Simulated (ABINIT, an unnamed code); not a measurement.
# ScGa3 (Pm-3m): phonons and their coupling to the electrons, part 6 of 6

Wanted: the coupling constant λ of ScGa3 (Pm-3m) at ambient pressure.

ABINIT 10.8.3; DFT PBEsol, scalar-relativistic, plane waves, PseudoDojo norm-conserving pseudopotentials.

So far, electron-phonon coupling constant: step 10 (electron-phonon sums) 0.505; step 11 (integration Gaussian, broadening 0.005 Ha) 0.356; step 12 (integration Gaussian, broadening 0.01 Ha) 0.323. Also logarithmic mean frequency weighted by the coupling (K): step 10 224; step 11 223; step 12 218.

## Step 14: Cross-check with the unnamed code

A second program on the same cell, potentials, cutoff and meshes tests the implementation of the phonon response, not its convergence. Its couplings are summed in its own way.

This step: DFT PBEsol, scalar-relativistic, plane waves, PseudoDojo norm-conserving pseudopotentials (unnamed code).

The input, input.yaml:

```yaml
crystal:
  lattice:
    - [4.0535596608, 0.0, 0.0]
    - [0.0, 4.0535596608, 0.0]
    - [0.0, 0.0, 4.0535596608]
  atoms:
    - { symbol: Sc, position: [0.0, 0.0, 0.0] }
    - { symbol: Ga, position: [0.0, 0.5, 0.5] }
    - { symbol: Ga, position: [0.5, 0.0, 0.5] }
    - { symbol: Ga, position: [0.5, 0.5, 0.0] }
kpoints:
  mp_grid: { grid: [6, 6, 6] }
hamiltonian:
  xc: pbesol
  pseudopotentials: { kind: nc, accuracy: standard }
scf:
  occupations: { method: gaussian, width: 0.27211 }
output:
  eigenvalues: true
basis:
  ecutwfc: 979.61
phonons:
  method: dfpt
  qmesh: [2, 2, 2]
  temperatures: { t_max: 1000, t_step: 50 }
  qpath:
    path:
      - [[0.0, 0.0, 0.0], [0.0, 0.5, 0.0], [0.5, 0.5, 0.0], [0.0, 0.0, 0.0], [0.5, 0.5, 0.5], [0.0, 0.5, 0.0]]
      - [[0.5, 0.5, 0.5], [0.5, 0.5, 0.0]]
    npoints: 10
  electrical_resistivity: { temperatures: [77, 300], mesh: [12, 12, 12] }
```

The run is started by

```sh
dft run input.yaml --threads 16 --pin off --max-ram 32768MiB --backend cpu --events-out ev --progress --plain --runs-dir out
```

Numbers of over 12 decimals in the logs are rounded to 6 here.

What it wrote:

```text
Warning: basis.ecutwfc = 979.61 eV is below the records' recommended 1088.45545 eV, and the density's cutoff is lower with it unless basis.ecutrho_ratio is high enough to keep the records' density cutoff: compare with a run at a higher cutoff
Engine: dft, aarch64-unknown-linux-gnu
Pseudopotentials: kind: nc
Pseudopotential: Sc, nc, valence charge 11, recommended cutoff 1061.244064 eV (normal), Sc.nc.paw (PseudoDojo's, or run here from an input of PseudoDojo's; its table is named by hamiltonian.pseudopotentials.accuracy)
Pseudopotential: Ga, nc, valence charge 13, recommended cutoff 1088.45545 eV (normal), Ga.nc.paw (PseudoDojo's, or run here from an input of PseudoDojo's; its table is named by hamiltonian.pseudopotentials.accuracy)
Functional definition: PBEsol
  exchange = pbesol_x
  correlation = pbesol_c
Crystal: 4 atoms, lattice volume = 66.605 Å³
Basis set: ecut = 979.61 eV, 4697 PW (Γ), exchange–correlation on 90×90×90 points (8 copies of the dense FFT grid, shifted against one another)
Bands: 30, of which v1, the nominal top of the filled ones, is band 25 counted from 1 (24 counted from 0)
Symmetry: 48 space group operations
k-points: 20 of 216
Non-local potential: Sc, projectors of the file, l = 0: 2, l = 1: 2, l = 2: 2
Non-local potential: Ga, projectors of the file, l = 0: 2, l = 1: 2, l = 2: 2
Initial density: superposition of atomic densities (chi_scale 0.1, normalization cell, long waves kept (reshape's long-wave potential 0.00 eV rms))
Initial wavefunctions: pseudopotential atomic-orbital guess
Functional: x = pbesol(κ = 0.804, μ = 0.123457), c = pbesol(β = 0.046)
SCF iter   1: F=—  HF=-7551.388377 eV  |F-HF|=—  |Δ(HF+E_count)|=         —  Δρ=6.31e-2  dr2=5.24e0  ethr=3.10e-3  ⟨swp⟩=4.3  Hψ=2049  notcnv=0
preconditioner: auto → Resta (q_TF=auto, 2.601 Å⁻¹)  ε∞=5.7  [insulator: Δε(μ)=0.470 eV  Ē_g=14.586 eV  σ=0.272 eV  W_gap=0.62  n_scr=18 (ndim 8)  ℏωp=31.5 eV  f_vac=0.000  D(μ)=1.35/eV (n_scr^D=6)  ε∞_Penn≈5.7]
SCF iter   2: F=—  HF=-7550.266170 eV  |F-HF|=—  |Δ(HF+E_count)|=    1.12e0  Δρ=2.26e-2  dr2=3.55e-1  ethr=3.10e-3  ⟨swp⟩=3.7  Hψ=1534  notcnv=0
SCF iter   3: F=—  HF=-7550.152060 eV  |F-HF|=—  |Δ(HF+E_count)|=   1.14e-1  Δρ=1.11e-2  dr2=9.00e-2  ethr=7.11e-4  ⟨swp⟩=2.0  Hψ=1081  notcnv=0
SCF iter   4: F=—  HF=-7550.119806 eV  |F-HF|=—  |Δ(HF+E_count)|=   3.23e-2  Δρ=1.92e-3  dr2=2.00e-3  ethr=1.80e-4  ⟨swp⟩=2.0  Hψ=1081  notcnv=0
SCF iter   5: F=—  HF=-7550.119434 eV  |F-HF|=—  |Δ(HF+E_count)|=   3.73e-4  Δρ=3.30e-4  dr2=5.07e-5  ethr=4.00e-6  ⟨swp⟩=2.0  Hψ=835  notcnv=0
SCF iter   6: F=—  HF=-7550.119409 eV  |F-HF|=—  |Δ(HF+E_count)|=   2.50e-5  Δρ=4.54e-5  dr2=7.68e-7  ethr=1.01e-7  ⟨swp⟩=2.5  Hψ=955  notcnv=0
SCF iter   7: F=—  HF=-7550.119315 eV  |F-HF|=—  |Δ(HF+E_count)|=   9.40e-5  Δρ=1.30e-5  dr2=3.97e-8  ethr=1.54e-9  ⟨swp⟩=2.3  Hψ=1099  notcnv=0
SCF iter   8: F=—  HF=-7550.119315 eV  |F-HF|=—  |Δ(HF+E_count)|=   6.16e-9  Δρ=1.35e-6  dr2=7.43e-10  ethr=7.93e-11  ⟨swp⟩=2.7  Hψ=1111  notcnv=0
SCF iter   9: F=-7550.119315 eV  HF=-7550.119315 eV  |F-HF|=2.73e-12  |Δ(HF+E_count)|=  1.21e-10  Δρ=1.71e-7  dr2=8.37e-12  ethr=1.00e-12  ⟨swp⟩=5.3  Hψ=3392  notcnv=0
SCF 1 converged in 9 iterations: F = -7550.119315 eV  dr2 = 8.37e-12
Initial density: read from a saved state, or passed on in memory by an earlier SCF of this step, an earlier step, the calling program or the single point that the run made first
iter 1 solved again at ethr=3.14e-8 eV; its pass at ethr=3.10e-3 eV (dr2=1.57e-5 eV) is discarded
[...]
eigensolver tolerance schedule: the retry pair's looser diagonalisation over-reported the residual by 26913.01 of it (diagonalisation noise at 0.38 of the residual, at the tolerance the schedule requests for it); recorded, not acted on — ethr = c·dr2/N_el stays at c = 1.0e-1
preconditioner: auto → Resta (q_TF=auto, 2.601 Å⁻¹)  ε∞=4.9  [insulator: Δε(μ)=0.274 eV  Ē_g=15.991 eV  σ=0.272 eV  W_gap=0.51  n_scr=18 (ndim 8)  ℏωp=31.5 eV  f_vac=0.000  D(μ)=1.27/eV (n_scr^D=6)  ε∞_Penn≈4.9]
[...]
SCF iter   6: F=-7550.119315 eV  HF=-7550.119315 eV  |F-HF|=4.55e-12  |Δ(HF+E_count)|=  1.82e-12  Δρ=1.52e-7  dr2=6.54e-12  ethr=1.00e-12  ⟨swp⟩=2.1  Hψ=1434  notcnv=0
SCF 2 converged in 6 iterations: F = -7550.119315 eV  dr2 = 6.54e-12
phonons: the bands overlap, so this run is a metal and interpolates without the dipole-dipole term. If the crystal is really an insulator or semiconductor, its LO-TO splitting is missing
NSCF: frozen V_eff on 20 k-points
NSCF: frozen V_eff on 64 k-points
DFPT response loops at q = (0, 0, 0) (fractional): preconditioner auto → Kerker (q_TF=auto, 2.601 Å⁻¹) (partly filled bands, converged f_vac=0.000); β = 1.00, the filter's whole step (`scf.mixing.beta` (0.50) is not read by the response loops under this deck's `scf.mixing.preconditioner`; to damp them name `kerker` or `kerker_dos`, under which they read `scf.mixing.beta`, and type it under 1.00, their step now; both keys bind the ground state too); Broyden in place of MSR1
NSCF: frozen V_eff on 128 k-points
DFPT response loops at q = (0, 0, -0.5) (fractional): mixed as the last ones told, above
NSCF: frozen V_eff on 128 k-points
DFPT response loops at q = (0, -0.5, -0.5) (fractional): mixed as the last ones told, above
NSCF: frozen V_eff on 128 k-points
DFPT response loops at q = (-0.5, -0.5, -0.5) (fractional): mixed as the last ones told, above
SCF iter   1: F=—  HF=-7551.388377 eV  |F-HF|=—  |Δ(HF+E_count)|=         —  Δρ=6.31e-2  dr2=5.24e0  ethr=3.10e-3  ⟨swp⟩=4.3  Hψ=2049  notcnv=0
SCF iter   2: F=—  HF=-7550.266170 eV  |F-HF|=—  |Δ(HF+E_count)|=    1.12e0  Δρ=2.26e-2  dr2=3.55e-1  ethr=3.10e-3  ⟨swp⟩=3.7  Hψ=1534  notcnv=0
SCF iter   3: F=—  HF=-7550.152060 eV  |F-HF|=—  |Δ(HF+E_count)|=   1.14e-1  Δρ=1.11e-2  dr2=9.00e-2  ethr=7.11e-4  ⟨swp⟩=2.0  Hψ=1081  notcnv=0
SCF iter   4: F=—  HF=-7550.119806 eV  |F-HF|=—  |Δ(HF+E_count)|=   3.23e-2  Δρ=1.92e-3  dr2=2.00e-3  ethr=1.80e-4  ⟨swp⟩=2.0  Hψ=1081  notcnv=0
SCF iter   5: F=—  HF=-7550.119434 eV  |F-HF|=—  |Δ(HF+E_count)|=   3.73e-4  Δρ=3.30e-4  dr2=5.07e-5  ethr=4.00e-6  ⟨swp⟩=2.0  Hψ=835  notcnv=0
SCF iter   6: F=—  HF=-7550.119409 eV  |F-HF|=—  |Δ(HF+E_count)|=   2.50e-5  Δρ=4.54e-5  dr2=7.68e-7  ethr=1.01e-7  ⟨swp⟩=2.5  Hψ=955  notcnv=0
SCF iter   7: F=—  HF=-7550.119315 eV  |F-HF|=—  |Δ(HF+E_count)|=   9.40e-5  Δρ=1.30e-5  dr2=3.97e-8  ethr=1.54e-9  ⟨swp⟩=2.3  Hψ=1099  notcnv=0
SCF iter   8: F=—  HF=-7550.119315 eV  |F-HF|=—  |Δ(HF+E_count)|=   6.16e-9  Δρ=1.35e-6  dr2=7.43e-10  ethr=7.93e-11  ⟨swp⟩=2.7  Hψ=1111  notcnv=0
SCF iter   9: F=-7550.119315 eV  HF=-7550.119315 eV  |F-HF|=9.09e-13  |Δ(HF+E_count)|=  1.21e-10  Δρ=1.71e-7  dr2=8.36e-12  ethr=1.00e-12  ⟨swp⟩=2.1  Hψ=2083  notcnv=0
SCF 3 converged in 9 iterations: F = -7550.119315 eV  dr2 = 8.36e-12
NSCF: frozen V_eff on 20 k-points
NSCF: frozen V_eff on 20 k-points
[...]
SCF converged after 9 iterations
Free energy (F): -7550.119315 eV
Harris-Foulkes:  -7550.119315 eV  (|F-HF|=2.73e-12)
Internal energy: -7550.072265 eV  (E = F + TS)
E sigma→0 (E₀):  -7550.095790 eV
Entropy (-TS):   -0.047050 eV (-11.762 meV/atom)
Fermi energy:    13.196173 eV
--- Per-component energies (eV) ---
  E_band       = -103.997638
  E_kinetic    = 5597.890190
  E_local      = -4846.341092  (includes V_loc(G=0)·N_el)
  E_nonlocal   = -3042.938446
  E_hartree    = 1755.222426
  E_xc         = -1912.198429
  E_vxc        = -1323.053078  (∫ρ·V_xc dr)
  E_ewald      = -5101.706914
  E_smearing   = -0.047050  (= −TS)
  E_closure    = -0.000000  (closes the sum)
  Σ components = -7550.119315   (vs F -7550.119315, Δ=0.00e0)
--- Band table (eV; the first three rows and the last of 20) ---
  k-point 0: bands = [... 21 lower, 9.9862, 11.1479, 11.1479, 11.1479, 14.9450, 14.9450, 14.9450, 16.2529, ... 1 higher]
  k-point 1: bands = [... 21 lower, 10.2035, 11.2291, 11.2291, 12.4071, 14.7506, 14.7506, 14.9718, 15.3794, ... 1 higher]
  k-point 2: bands = [... 21 lower, 10.8611, 11.3757, 11.3757, 13.5128, 13.8183, 14.6046, 14.6046, 15.0264, ... 1 higher]
  k-point 19: bands = [... 21 lower, 7.4555, 8.4898, 10.0310, 10.0310, 10.0310, 15.5936, 15.7729, 15.7729, ... 1 higher]
--- Phonons (Γ-DFPT): 3 representative perturbations + reference (Σ response iterations 12) ---
  ASR residual: 1.131e-4 → 0.000e0 eV/Å²; symmetrization residual: 1.543e-7 eV/Å²
  ASR residual per site (eV/Å²): 1.41e-5 1.13e-4 1.13e-4 1.13e-4
  Γ frequencies (cm⁻¹): 0.00 0.00 0.00 134.10 134.10 134.10 134.64 134.64 134.64 255.05 255.05 255.05
--- Phonons (arbitrary-q DFPT): 4 irreducible q on the 2×2×2 mesh ---
  q = [0.0000, 0.0000, 0.0000] (star 1, of the zone-centre solve; hermiticity 3.97e-8, symmetrization 4.44e-14): -0.00 0.00 0.00 134.10 134.10 134.10 134.64 134.64 134.64 255.05 255.05 255.05
  q = [0.0000, 0.0000, -0.5000] (star 3, 7 solved perturbations in 400 linear systems a pass and spin channel, the states on 64 of 216 k-point pairs; hermiticity 1.88e-7, symmetrization 3.63e-12): 97.67 97.67 104.50 104.50 130.55 151.80 158.51 158.51 159.23 209.03 240.90 240.90
  q = [0.0000, -0.5000, -0.5000] (star 3, 7 solved perturbations in 400 linear systems a pass and spin channel, the states on 64 of 216 k-point pairs; hermiticity 7.11e-8, symmetrization 1.35e-12): 82.67 119.90 125.34 126.00 126.00 143.24 143.24 146.52 184.02 221.21 240.26 240.26
  q = [-0.5000, -0.5000, -0.5000] (star 1, 3 solved perturbations in 144 linear systems a pass and spin channel, the states on 64 of 216 k-point pairs; hermiticity 7.54e-8, symmetrization 8.69e-13): 58.20 58.20 123.66 123.66 123.66 124.11 124.11 124.11 169.28 258.44 258.44 258.44
  sum rule: each row above includes the acoustic sum rule's correction from the zone centre's row sums; it moved no ω² by more than (0.66 cm⁻¹)²
  mesh force constants: q→R imaginary residual 1.40e-17; ASR residual 1.131e-4 → 0.000e0 eV/Å²; symmetrization residual 7.105e-15 eV/Å²
  interpolated dispersion: 62 rows × 12 modes
  density of states and harmonic sums: on the 16×16×16 q-mesh, interpolated from the force constants of a 2×2×2 supercell (no non-analytic term)
  largest difference from the sums on the solved wave vectors: F 8.62e-2 eV, S 1.18e-4 and C_V 3.23e-5 eV/K
  zero-point energy: 0.114353 eV/cell   skipped modes (ω ≤ 0): 3   left out of the sums: 6.10e-5 of the cell's modes: C_V's classical limit lies that fraction below 3 k_B per atom; for a crystal, a wire or a layer, F and S can be off by more, and a phonons.interpolated_qmesh denser along its periods is the remedy for the sampling
--- Electrical resistivity: potentials and phonons of a 2×2×2 supercell ---
  scattering by harmonic phonons alone, with no dipole-dipole term; scattering by other electrons, impurities, surfaces and spin disorder is left out, and so is spin–orbit coupling
  the resistivity is that of a variational response, whose dependence on the energy is improved iteratively
  at the Fermi level of each mesh (of a tensor a third of its trace):
           mesh   spin    states/(eV spin)  plasma energy (eV)         λ      λ_tr    ħω_log (meV)
       12×12×12                     0.7902              6.9179    0.4468    0.4489          17.049
          6×6×6                     0.9213              6.4603    0.5123    0.5213          17.088
          3×3×3                     0.9958              6.8359    0.5162    0.5448          17.762
  resistivity on the deck's mesh, µΩ·cm:
     T (K)       trace/3  mesh converged            xx            yy            zz    lowest order   relaxation time
     77.00      1.4612e0              no      1.4612e0      1.4612e0      1.4612e0        1.6282e0          1.4551e0
    300.00      1.0770e1              no      1.0770e1      1.0770e1      1.0770e1        1.0830e1          1.0786e1
  mean free path at 77 K (of a tensor a third of its trace): 77.2 nm by what each carries, 65.7 by the Fermi surface alone
  Hall coefficient in a weak field at 77 K (a third of the trace): -2.707e-10 m³/C (as a tensor it moves by 15.1 % between the two finest meshes); by each state's relaxation time: -2.705e-10 m³/C; by a constant relaxation time: -2.782e-10 m³/C
  mean free path at 300 K (of a tensor a third of its trace): 9.86 nm by what each carries, 8.91 by the Fermi surface alone
  Hall coefficient in a weak field at 300 K (a third of the trace): -2.619e-10 m³/C (as a tensor it moves by 11.7 % between the two finest meshes); by each state's relaxation time: -2.621e-10 m³/C; by a constant relaxation time: -2.785e-10 m³/C
  the resistivity times a path that all electrons share, by the Fermi surface of the deck's mesh alone (a third of the trace): 9.599e-16 Ω·m²
  not converged in the mesh (λ; λ_tr; the resistivity at 77 K by 31.77 %; the resistivity at 300 K by 30.40 %): between neighbouring meshes, the two finest first, λ moves by 14.66 % and 0.75 %, λ_tr by 16.12 % and 4.50 % and the resistivity by up to 31.77 % and 14.65 %; an estimate, no bound, puts it up to 2.5e-7 % above the Boltzmann equation's exact value after up to 3 iterations (at most 30 are made, fewer where the estimate is under 1.0e-6 % of each spin channel's own resistivity)
  vibrations of 8 cells: unjudged by the run; compare a larger repeat
  the changes of the potential over all sites missed a rigid shift's by 0.00 % (the site terms' by 0.00 %)
  at the force constants' own smearing the fine mesh and the k-points of their solves give squared frequencies that differ by 11.0 % of the larger at the most, at (-0.5, -0.5, -0.5)
```

Wall time 3.7 min (16 threads of Arm Neoverse V2, shared host); peak memory 3.5 GiB; 54 min of CPU time.

Read from the output:

```yaml
sum_rule_residual_before_enforcement: 1.13e-4 eV/Å²
mean_frequency: 153.7 cm⁻¹
debye_temperature_second_moment: 304 K
logarithmic_mean_frequency: 143.4 cm⁻¹
electron_phonon_coupling_constant: 0.4468
logarithmic_mean_frequency_weighted_by_the_coupling: 197.8 K
lowest_optical_zone_centre_mode: 134.1 cm⁻¹
lowest_mode_on_the_q_mesh_acoustic_ones_at_the_zone_centre_apart: 58.2 cm⁻¹
zero_point_energy_per_atom: 28.59 meV
```

The alpha^2 F has structure finer than the step of the table below, so its rows give means over 1 meV, whole bins alone (the curve runs from 0.064 to 32.6 meV). Peaks (meV: height): 14.4: 0.528, 15.1: 0.543, 17.0: 0.358, 18.6: 0.391, 20.0: 0.26, 27.6: 0.472, 30.2: 0.588.

The alpha^2 F by phonon energy; means over each step:

```tsv
phonon energy (meV)	alpha^2 F
1	2.2e-5
2	4.7e-4
3	0.00250
4	0.00588
5	0.0119
6	0.0183
7	0.0267
8	0.0409
9	0.0595
10	0.102
11	0.0742
12	0.0515
13	0.0376
14	0.186
15	0.317
16	0.226
17	0.271
18	0.331
19	0.268
20	0.196
21	0.159
22	0.00504
23	0
24	0
25	0
26	0.00782
27	0.202
28	0.297
29	0.280
30	0.532
31	0.417
32	0.0653
```

## Step 15: The two compared: ABINIT PseudoDojo and the unnamed code, PseudoDojo

Numbers from this step:

- root-mean-square difference: 0.08 cm⁻¹
- largest difference: 0.14 cm⁻¹
- root-mean-square difference on the path: 0 cm⁻¹
- largest difference on the path: 0.1 cm⁻¹

The 12 of 45 modes that differ most. Frequencies side by side:

```tsv
q (reciprocal lattice)	mode	ABINIT PseudoDojo (cm⁻¹)	unnamed code, PseudoDojo (cm⁻¹)
0 0 0	4	134.2	134.1
0 0 0	5	134.2	134.1
0 0 0	6	134.2	134.1
0.5 0 0	6	151.9	151.8
0.5 0 0	9	159.3	159.2
0.5 0.5 0	2	120	119.9
0.5 0.5 0	4	126.1	126
0.5 0.5 0	5	126.1	126
0.5 0.5 0	6	143.3	143.2
0.5 0.5 0.5	6	124.2	124.1
0.5 0.5 0.5	7	124.2	124.1
0.5 0.5 0.5	8	124.2	124.1
```

The two runs side by side. Further quantities:

```tsv
quantity	ABINIT PseudoDojo	unnamed code, PseudoDojo
λ	0.5054	0.447
ω_log (K)	224.2	197.8
```

The interpolated bands of the two lie on top of each other.

At the solved wavevectors the largest difference (acoustic modes at Γ apart) is 0.05 % of the highest mode; λ differs by 13 %.

## Step 16: Results

```
space group after relaxation                                       : Pm-3m
volume per atom                                                    : 16.7 Å³
highest optical zone-centre mode (no LO-TO term)                   : 255.1 cm⁻¹
lowest optical zone-centre mode                                    : 134.2 cm⁻¹
q mesh                                                             : 2×2×2
lowest mode on the q mesh (acoustic ones at the zone centre apart) : 58.2 cm⁻¹
zero-point energy per atom                                         : 28.6 meV
heat capacity at 300 K                                             : 23.7 J/(mol atoms K)
vibrational entropy at 300 K                                       : 34.9 J/(mol atoms K)
electron-phonon coupling constant                                  : 0.505
logarithmic mean frequency weighted by the coupling                : 224.2 K
density of states at the Fermi level                               : 1.84 states/eV/cell
imaginary modes on the q mesh                                      : none
largest difference from the unnamed code, PseudoDojo                         : 0.14 cm⁻¹
```

**Reading.** These meshes don't fix the electron-phonon coupling of ScGa3 (Pm-3m): λ on the q mesh runs from 0.32 to 0.51 with the way of summing. ScGa3 (Pm-3m) is dynamically stable on the 2×2×2 mesh; its spectrum reaches 258 cm⁻¹. At the PBEsol level the optical modes of ScGa3 (Pm-3m) at the zone centre run from 134 to 255 cm⁻¹. The base run prints -1.8 GPa, mostly the error of a finite basis; the relaxation, with a smoothed and higher cutoff, had brought the cell to rest. An error of this size shows a cutoff that is short for these files. λ is 0.51 by tetrahedra on the dense mesh and 0.45 by the unnamed code's sums without a broadening; neither is converged in the meshes. ABINIT PseudoDojo and the unnamed code, PseudoDojo agree to 0.14 cm⁻¹ (0.05 % of the highest mode compared) on all solved modes but the acoustic ones at Γ, without the LO-TO term. These are harmonic frequencies at zero temperature: anharmonic shifts and linewidths and thermal expansion are left out. In a metal the frequencies hang on the k mesh and the smearing, most of all near Kohn anomalies. The unnamed code warns that the cutoff lies 10 % under the one recommended for these files; agreement at one cutoff is not convergence. The q mesh stands for a supercell only 8.1 Å across, so branches between the solved wavevectors are rough.

[Host names and launcher messages were left out of these logs when they were recorded.]

[Logs are printed without paths, hosts, clocks, repeated set-up lines and the standing remarks that a program may print on its own settings, such as how far it seeks lower states.]

[Hosts, paths, dates, database ids (printed as entryN), source tags and the programs' standing remarks are cut or masked in the printed files.]
